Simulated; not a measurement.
**Meshes and cutoff for the phonons of Mg (Im-3m, 1 atom in the cell)**

Aim: how dense must the meshes and how high the cutoff be for the phonons of Mg (Im-3m, 1 atom in the cell)?

Method: DFT PBEsol, scalar-relativistic, plane waves, PAW.

Most raw output is cut from this account.

This is not the structure that Mg takes at ambient pressure and room temperature (hexagonal, No. 194); it is a model or a phase of other conditions.

## (1) The structure

Symmetry: Im-3m, No. 229, cubic system. The conventional cell has a = 3.557 Å, b = 3.557 Å, c = 3.557 Å, α = 90.00°, β = 90.00°, γ = 90.00°. Mg has 8 Mg at 3.08 Å nearest.

## (2) Relaxing to small forces for the phonons

Phonons need a cell at rest on their own settings, so the relaxation is repeated with tight tolerances on forces and stress, using the mesh and the filling of the phonon run that follows.

File input.yaml:

```yaml
crystal:
  lattice:
    - [-1.778350961, 1.778350961, 1.778350961]
    - [1.778350961, -1.778350961, 1.778350961]
    - [1.778350961, 1.778350961, -1.778350961]
  atoms:
    - { symbol: Mg, position: [0.0, 0.0, 0.0] }
kpoints:
  mp_grid: { grid: [16, 16, 16] }
hamiltonian:
  xc: pbesol
scf:
  occupations: { method: methfessel_paxton, width: 0.15 }
output:
  forces: true
  stress: true
  eigenvalues: true
relax:
  adjacent_minimum: "off"
  f_tol: 0.001
  max_steps: 60
  cell: { stress_tol: 0.01 }
```

On the command line:

```console
dft run input.yaml --threads 4 --pin off --max-ram 7168MiB --backend cpu --events-out ev --progress --plain --runs-dir out
```

Run time: 2.6 s. Hardware: 4 threads of AMD EPYC 7R43, shared host; peak memory 0.35 GiB.

Little changed from the start: no atom moved by 0.005 Å and no cell edge by 0.1 %.

Numbers from this step:

```
pressure          : -0.003571 GPa
volume per atom   : 22.50 Å³
gap on the k-mesh : 0 eV
```

The forces vanish by symmetry and the pressure is -0.004 GPa, within the tolerances set. The cell now holds 22.50 Å³/atom.

## (3) The dispersion

Stability and thermal properties need the whole zone. Linear response on a 4×4×4 q mesh gives force constants as far as a supercell of that size would.

input.yaml, the sections that differ from step 2:

```yaml
output:
  eigenvalues: true
phonons:
  method: dfpt
  qmesh: [4, 4, 4]
  temperatures: { t_max: 1000, t_step: 50 }
  qpath:
    path:
      - [[0.0, 0.0, 0.0], [0.5, -0.5, 0.5], [0.0, 0.0, 0.5], [0.0, 0.0, 0.0], [0.25, 0.25, 0.25], [0.5, -0.5, 0.5]]
      - [[0.25, 0.25, 0.25], [0.0, 0.0, 0.5]]
    npoints: 10
# crystal, kpoints, hamiltonian, scf: as in step 2
# relax: removed
```

Run time: 2.8 min. Hardware: 4 threads; peak memory 1.8 GiB; 8.7 min of CPU time.

This step gave:

```yaml
sum_rule_residual_before_enforcement: 1.57e-6 eV/Å²
lowest_frequency_on_the_path: -31.62 cm⁻¹
highest_frequency_on_the_path_or_at_a_solved_wavevector: 255.7 cm⁻¹
lowest_mode_on_the_q_mesh_acoustic_modes_at_gamma_apart: -31.55 cm⁻¹
```

Frequencies (cm⁻¹) solved at each irreducible wavevector; negative means imaginary. Frequencies by wavevector, by row:

```csv
q in reciprocal lattice units,star,mode 1,mode 2,mode 3
0 0 0,1,0,0,0
0 0 0.25,12,-14.3,131.8,182.1
0 0 -0.5,6,-31.6,185.2,255.7
0 0.25 0.25,24,96.7,173.8,232.5
0.25 0.25 0.25,2,176.4,176.4,176.4
0.25 0.25 -0.25,6,172.2,172.2,174.3
0.25 -0.5 -0.5,12,171.3,211.5,246.9
-0.5 -0.5 -0.5,1,238.2,238.2,238.2
```

Interpolated from a 4×4×4 q mesh. The phonon branches at the labelled points (cm⁻¹):

```csv
point,branch 1,branch 2,branch 3
Γ,0,0,0
halfway,172,172,174
H,238,238,238
halfway,171,212,247
N,-32,185,256
halfway,-14,132,182
Γ,0,0,0
halfway,96,96,212
P,176,176,176
halfway,144,226,226
H,238,238,238
jump to P,176,176,176
halfway,91,181,231
N,-32,185,256
```

Symmetry leaves 8 wavevectors to solve. The lowest mode among them, the acoustic zeros apart, lies at q = (0, 0, -0.5) and is imaginary, 31.6i cm⁻¹, so the energy falls along it.

## (4) Another q mesh, q mesh 2×2×2

The q mesh is changed to 2×2×2, to see how far the force constants must reach.

Edit input.yaml of step 3 so:

```diff
@@ -17,3 +17,3 @@
   method: dfpt
-  qmesh: [4, 4, 4]
+  qmesh: [2, 2, 2]
   temperatures: { t_max: 1000, t_step: 50 }
```

Run time: 29 s. Hardware: 4 threads; peak memory 0.69 GiB.

Numbers from this step:

```
lowest frequency on the path : -31.55 cm⁻¹
```

Frequencies (cm⁻¹) solved at each irreducible wavevector; negative means imaginary. Frequencies by wavevector, by row:

```csv
q in reciprocal lattice units,star,mode 1,mode 2,mode 3
0 0 0,1,0,0,0
0 0 -0.5,6,-31.6,185.2,255.7
-0.5 -0.5 -0.5,1,238.2,238.2,238.2
```

Interpolated from a 2×2×2 q mesh, rough between the solved points. The phonon branches at the labelled points (cm⁻¹):

```csv
point,branch 1,branch 2,branch 3
Γ,0,0,0
halfway,171,177,177
H,238,238,238
halfway,167,213,247
N,-32,185,256
halfway,-22,131,181
Γ,0,0,0
halfway,100,100,213
P,188,188,188
halfway,135,231,231
H,238,238,238
jump to P,188,188,188
halfway,101,186,239
N,-32,185,256
```

On this path the spectrum ends at 256 cm⁻¹ (at N). A branch goes imaginary (drawn negative), down to -31.5 cm⁻¹ at N, so this structure is not a minimum of the harmonic energy.

## (5) Another q mesh, k-mesh 18×18×18, q mesh 3×3×3

The q mesh is changed to 3×3×3, to see how far the force constants must reach; the k mesh is 18×18×18, against 16×16×16 in the base run, so that the q mesh divides it.

Edit input.yaml of step 4 so:

```diff
@@ -8,3 +8,3 @@
 kpoints:
-  mp_grid: { grid: [16, 16, 16] }
+  mp_grid: { grid: [18, 18, 18] }
 hamiltonian:
@@ -17,3 +17,3 @@
   method: dfpt
-  qmesh: [2, 2, 2]
+  qmesh: [3, 3, 3]
   temperatures: { t_max: 1000, t_step: 50 }
```

Run time: 93 s. Hardware: 4 threads; peak memory 1.6 GiB.

Frequencies (cm⁻¹) solved at each irreducible wavevector; negative means imaginary. Frequencies by wavevector, by row:

```csv
q in reciprocal lattice units,star,mode 1,mode 2,mode 3
0 0 0,1,0,0,0
0 0 0.3333,12,-23.4,161,222.8
0 0.3333 0.3333,8,111.1,214.7,214.7
0.3333 0.3333 -0.3333,6,207.9,207.9,217
```

## (6) Another q mesh, k-mesh 18×18×18, q mesh 6×6×6

The q mesh is changed to 6×6×6, to see how far the force constants must reach; the k mesh is 18×18×18, against 16×16×16 in the base run, so that the q mesh divides it.

Edit input.yaml of step 5 so:

```diff
@@ -17,3 +17,3 @@
   method: dfpt
-  qmesh: [3, 3, 3]
+  qmesh: [6, 6, 6]
   temperatures: { t_max: 1000, t_step: 50 }
```

Wall time 14 min (4 threads); peak memory 2.4 GiB.

Frequencies (cm⁻¹) solved at each irreducible wavevector; negative means imaginary. Frequencies by wavevector, by row:

```csv
q in reciprocal lattice units,star,mode 1,mode 2,mode 3
0 0 0,1,0,0,0
0 0 0.1667,12,-11.6,91.2,129.1
0 0 0.3333,12,-23.4,161,222.8
0 0 -0.5,6,-26.8,185.2,254.8
0 0.1667 0.1667,24,70.9,124.3,201.9
0 0.1667 0.3333,48,78.1,179.7,237.2
0 0.3333 0.3333,8,111.1,214.7,214.7
0.1667 0.1667 0.1667,8,121,121,232.5
0.1667 0.1667 0.3333,12,121.7,178.2,220.1
0.1667 0.1667 -0.1667,6,125.9,125.9,134.8
0.1667 0.3333 -0.3333,24,124.8,177.4,217.3
0.1667 -0.5 -0.5,12,121.9,198.8,248.7
0.1667 -0.5 -0.3333,24,154.8,210.7,240.7
0.3333 0.3333 -0.3333,6,207.9,207.9,217
0.3333 -0.5 -0.5,12,208.3,224.7,242.8
-0.5 -0.5 -0.5,1,239.7,239.7,239.7
```

## (7) Comparing the runs

Times are for 4 threads of AMD EPYC 7R43, shared host. Results by setting:

```csv
no.,q mesh,k-mesh,lowest frequency on the path (cm⁻¹),time,memory (GiB)
1,2×2×2,16×16×16,-31.55,29 s,0.69
2,3×3×3,18×18×18,-33.85,93 s,1.6
3,6×6×6,18×18×18,-26.94,14 min,2.4
```

The runs together. The phonon density of states by wavenumber; read off at these points; values in 1/cm⁻¹/cell:

```csv
wavenumber (cm⁻¹),"2×2×2, 16×16×16","3×3×3, 18×18×18","6×6×6, 18×18×18"
-32,1.0e-5,5.0e-5,-
-22,6.5e-4,5.8e-4,2.5e-4
-12,8.3e-4,6.3e-4,6.5e-4
-2,0.00113,7.5e-4,9.9e-4
8,0.00144,0.00112,0.00134
18,0.00193,0.00185,0.0019
28,0.00293,0.00307,0.00312
38,0.00383,0.00399,0.00398
48,0.00527,0.00533,0.00545
58,0.00619,0.00626,0.00638
68,0.00755,0.00768,0.00774
78,0.0084,0.00847,0.00865
88,0.00967,0.00974,0.00981
98,0.0110,0.0110,0.0109
108,0.0122,0.0120,0.0118
118,0.00998,0.00991,0.00982
128,0.0094,0.00943,0.00939
138,0.00936,0.0095,0.00947
148,0.00985,0.0103,0.0103
158,0.0108,0.0115,0.0117
168,0.0126,0.0137,0.0140
178,0.0162,0.0184,0.0199
188,0.0245,0.0229,0.0208
198,0.0169,0.0167,0.0160
208,0.0157,0.0155,0.0150
218,0.0160,0.0167,0.0165
228,0.0197,0.0230,0.0242
238,0.0417,0.0430,0.0337
248,0.0177,0.0127,0.0133
258,1.7e-4,-,0
```

## (8) Another k mesh, k-mesh 6×6×6, q mesh 2×2×2

The k mesh is changed to 6×6×6 on a small fixed q mesh, to find the coarsest that serves.

Edit input.yaml of step 6 so:

```diff
@@ -8,3 +8,3 @@
 kpoints:
-  mp_grid: { grid: [18, 18, 18] }
+  mp_grid: { grid: [6, 6, 6] }
 hamiltonian:
@@ -17,3 +17,3 @@
   method: dfpt
-  qmesh: [6, 6, 6]
+  qmesh: [2, 2, 2]
   temperatures: { t_max: 1000, t_step: 50 }
```

It took 4.6 s on 4 threads; peak memory 0.37 GiB; 9.5 s of CPU time.

The run finished; it serves as a test, and its numbers are not taken as the result.

## (9) Another k mesh, k-mesh 8×8×8, q mesh 2×2×2

The k mesh is changed to 8×8×8 on a small fixed q mesh, to find the coarsest that serves.

Edit input.yaml of step 8 so:

```diff
@@ -8,3 +8,3 @@
 kpoints:
-  mp_grid: { grid: [6, 6, 6] }
+  mp_grid: { grid: [8, 8, 8] }
 hamiltonian:
```

Wall time 6.8 s (4 threads); peak memory 0.4 GiB; 16 s of CPU time.

The run finished; it serves as a test, and its numbers are not taken as the result.

## (10) Another k mesh, k-mesh 12×12×12, q mesh 2×2×2

The k mesh is changed to 12×12×12 on a small fixed q mesh, to find the coarsest that serves.

Edit input.yaml of step 9 so:

```diff
@@ -8,3 +8,3 @@
 kpoints:
-  mp_grid: { grid: [8, 8, 8] }
+  mp_grid: { grid: [12, 12, 12] }
 hamiltonian:
```

Wall time 14 s (4 threads); peak memory 0.49 GiB; 39 s of CPU time.

Frequencies (cm⁻¹) solved at each irreducible wavevector; negative means imaginary. Frequencies by wavevector, by row:

```csv
q in reciprocal lattice units,star,mode 1,mode 2,mode 3
0 0 0,1,0,0,0
0 0 -0.5,6,-28.2,185.5,244.8
-0.5 -0.5 -0.5,1,232.3,232.3,232.3
```

Against step 4 (now k-mesh 12×12×12), the highest frequency on the path or at a solved wavevector goes from 256 to 245 cm⁻¹ (-4 %), the lowest mode on the q mesh (acoustic modes at Γ apart) goes from -31.6 cm⁻¹ to -28.2 cm⁻¹ and the lowest frequency on the path goes from -31.5 cm⁻¹ to -28.2 cm⁻¹.

## (11) Another k mesh, q mesh 2×2×2

The k mesh is changed to 16×16×16 on a small fixed q mesh, to find the coarsest that serves.

Edit input.yaml of step 10 so:

```diff
@@ -8,3 +8,3 @@
 kpoints:
-  mp_grid: { grid: [12, 12, 12] }
+  mp_grid: { grid: [16, 16, 16] }
 hamiltonian:
```

The job ended after 26 s (4 threads; peak memory 0.72 GiB; 79 s of CPU time).

Frequencies (cm⁻¹) solved at each irreducible wavevector; negative means imaginary. Frequencies by wavevector, by row:

```csv
q in reciprocal lattice units,star,mode 1,mode 2,mode 3
0 0 0,1,0,0,0
0 0 -0.5,6,-31.6,185.2,255.7
-0.5 -0.5 -0.5,1,238.2,238.2,238.2
```

## (12) Another k mesh, k-mesh 24×24×24, q mesh 2×2×2

The k mesh is changed to 24×24×24 on a small fixed q mesh, to find the coarsest that serves.

Edit input.yaml of step 11 so:

```diff
@@ -8,3 +8,3 @@
 kpoints:
-  mp_grid: { grid: [16, 16, 16] }
+  mp_grid: { grid: [24, 24, 24] }
 hamiltonian:
```

Wall time 82 s (4 threads); peak memory 1.6 GiB; 4.3 min of CPU time.

Frequencies (cm⁻¹) solved at each irreducible wavevector; negative means imaginary. Frequencies by wavevector, by row:

```csv
q in reciprocal lattice units,star,mode 1,mode 2,mode 3
0 0 0,1,0,0,0
0 0 -0.5,6,-27.8,185.3,251.7
-0.5 -0.5 -0.5,1,239.1,239.1,239.1
```

Against step 4 (now k-mesh 24×24×24), the highest frequency on the path or at a solved wavevector goes from 256 to 252 cm⁻¹, the lowest mode on the q mesh (acoustic modes at Γ apart) goes from -31.6 cm⁻¹ to -27.8 cm⁻¹ and the lowest frequency on the path goes from -31.5 cm⁻¹ to -27.8 cm⁻¹.

## (13) Side by side

Times are for 4 threads of AMD EPYC 7R43, shared host. Results by setting:

```csv
no.,k-mesh,lowest mode on the q mesh (acoustic modes at Γ apart) (cm⁻¹),highest frequency on the path or at a solved wavevector (cm⁻¹),time,memory (GiB)
1,12×12×12,-28.17,244.8,14 s,0.49
2,16×16×16,-31.55,255.7,26 s,0.72
3,24×24×24,-27.77,251.7,82 s,1.6
```

The runs together. Phonon density of states against wavenumber; read off at these points; values in 1/cm⁻¹/cell:

```csv
wavenumber (cm⁻¹),12×12×12,16×16×16,24×24×24
-28,3.0e-5,2.4e-4,2.0e-5
-12,7.4e-4,8.3e-4,6.9e-4
-2,0.00108,0.00113,0.00102
12,0.00166,0.00163,0.00162
22,0.00258,0.00246,0.00252
38,0.00401,0.00383,0.00387
52,0.00592,0.0057,0.00579
62,0.00719,0.00695,0.00695
78,0.00864,0.0084,0.00845
92,0.0104,0.0103,0.0103
102,0.0116,0.0115,0.0115
118,0.0103,0.00998,0.0102
128,0.00964,0.0094,0.0095
142,0.00985,0.00952,0.00962
158,0.0114,0.0108,0.0110
168,0.0135,0.0126,0.0129
182,0.0247,0.0208,0.0224
198,0.0180,0.0169,0.0169
208,0.0174,0.0157,0.0160
222,0.0249,0.0174,0.019
232,0.0428,0.0269,0.0340
248,0,0.0177,0.0133
```

## (14) Another cutoff, cutoff 170 eV, q mesh 2×2×2

The cutoff is set to 170 eV on a small fixed q mesh.

Edit input.yaml of step 12 so:

```diff
@@ -8,3 +8,3 @@
 kpoints:
-  mp_grid: { grid: [24, 24, 24] }
+  mp_grid: { grid: [16, 16, 16] }
 hamiltonian:
@@ -24 +24,3 @@
     npoints: 10
+basis:
+  ecutwfc: 170
```

Elapsed: 13 s, on 4 threads; peak memory 0.57 GiB; 39 s of CPU time.

The run finished; it serves as a test, and its numbers are not taken as the result.

## (15) Another cutoff, cutoff 230 eV, q mesh 2×2×2

The cutoff is set to 230 eV on a small fixed q mesh.

Edit input.yaml of step 14 so:

```diff
@@ -25,2 +25,2 @@
 basis:
-  ecutwfc: 170
+  ecutwfc: 230
```

It took 14 s on 4 threads; peak memory 0.52 GiB; 43 s of CPU time.

The run finished; it serves as a test, and its numbers are not taken as the result.

## (16) Another cutoff, cutoff 290 eV, q mesh 2×2×2

The cutoff is set to 290 eV on a small fixed q mesh.

Edit input.yaml of step 15 so:

```diff
@@ -25,2 +25,2 @@
 basis:
-  ecutwfc: 230
+  ecutwfc: 290
```

Wall time 18 s (4 threads); peak memory 0.58 GiB.

The run finished; it serves as a test, and its numbers are not taken as the result.

## (17) Another cutoff, cutoff 360 eV, q mesh 2×2×2

The cutoff is set to 360 eV on a small fixed q mesh.

Edit input.yaml of step 16 so:

```diff
@@ -25,2 +25,2 @@
 basis:
-  ecutwfc: 290
+  ecutwfc: 360
```

Wall time 21 s (4 threads); peak memory 0.63 GiB.

Against step 4 (now cutoff 360 eV), the lowest frequency on the path goes from -31.5 cm⁻¹ to -32.0 cm⁻¹ and the lowest mode on the q mesh (acoustic modes at Γ apart) goes from -31.6 cm⁻¹ to -32.0 cm⁻¹.

## (18) Another cutoff, cutoff 550 eV, q mesh 2×2×2

The cutoff is set to 550 eV on a small fixed q mesh.

Edit input.yaml of step 17 so:

```diff
@@ -25,2 +25,2 @@
 basis:
-  ecutwfc: 360
+  ecutwfc: 550
```

Elapsed: 33 s, on 4 threads; peak memory 0.86 GiB.

## (19) Summary of results

```
lowest mode on the q mesh (acoustic modes at Γ apart), k-mesh 6×6×6    : -29.6 cm⁻¹
lowest mode on the q mesh (acoustic modes at Γ apart), k-mesh 8×8×8    : -27.6 cm⁻¹
lowest mode on the q mesh (acoustic modes at Γ apart), k-mesh 12×12×12 : -28.2 cm⁻¹
lowest mode on the q mesh (acoustic modes at Γ apart), k-mesh 16×16×16 : -31.6 cm⁻¹
lowest mode on the q mesh (acoustic modes at Γ apart), k-mesh 24×24×24 : -27.8 cm⁻¹
lowest mode on the q mesh (acoustic modes at Γ apart), cutoff 170 eV   : 192 cm⁻¹
lowest mode on the q mesh (acoustic modes at Γ apart), cutoff 230 eV   : -17.7 cm⁻¹
lowest mode on the q mesh (acoustic modes at Γ apart), cutoff 290 eV   : -30.3 cm⁻¹
lowest mode on the q mesh (acoustic modes at Γ apart), cutoff 360 eV   : -32.0 cm⁻¹
lowest mode on the q mesh (acoustic modes at Γ apart), cutoff 550 eV   : -31.5 cm⁻¹
```

In words: The base run has imaginary modes (down to 32i cm⁻¹), and the series also tests whether they stay. Over the whole q mesh series, coarse runs included, the lowest frequency on the path runs from -33.8 to -26.9 cm⁻¹; the two finest runs still differ by up to 4.7 cm⁻¹, so convergence is not shown. The k mesh changes along this series too, so part of the change is its. Over the whole k mesh series, coarse runs included, the lowest mode on the q mesh (acoustic modes at Γ apart) runs from -31.6 to -27.6 cm⁻¹; the two finest runs still differ by up to 4.0 cm⁻¹ in a solved mode, so convergence is not shown. Over the whole cutoff series, coarse runs included, the lowest mode on the q mesh (acoustic modes at Γ apart) runs from -32.0 to 191.5 cm⁻¹; from 290 eV on all solved modes stay within 1.2 cm⁻¹ of the finest run (550 eV), against a tolerance of 2.6. All runs share the cell relaxed at the base settings, which is not exactly at rest under another k mesh or cutoff. With no gap, or one that is small against the smearing, the frequencies hang on the k mesh and the smearing, most of all near Kohn anomalies. A phonon run warned that its eigensolver left some bands unconverged in a pass. These are harmonic frequencies at zero temperature: anharmonic shifts, linewidths and thermal expansion are left out.

[Logs are printed without paths, hosts, clocks, repeated set-up lines and the standing remarks that a program may print on its own settings, such as how far it seeks lower states.]

[Hosts, paths, dates, database ids (printed as entryN), source tags and the programs' standing remarks are cut or masked in the printed files.]
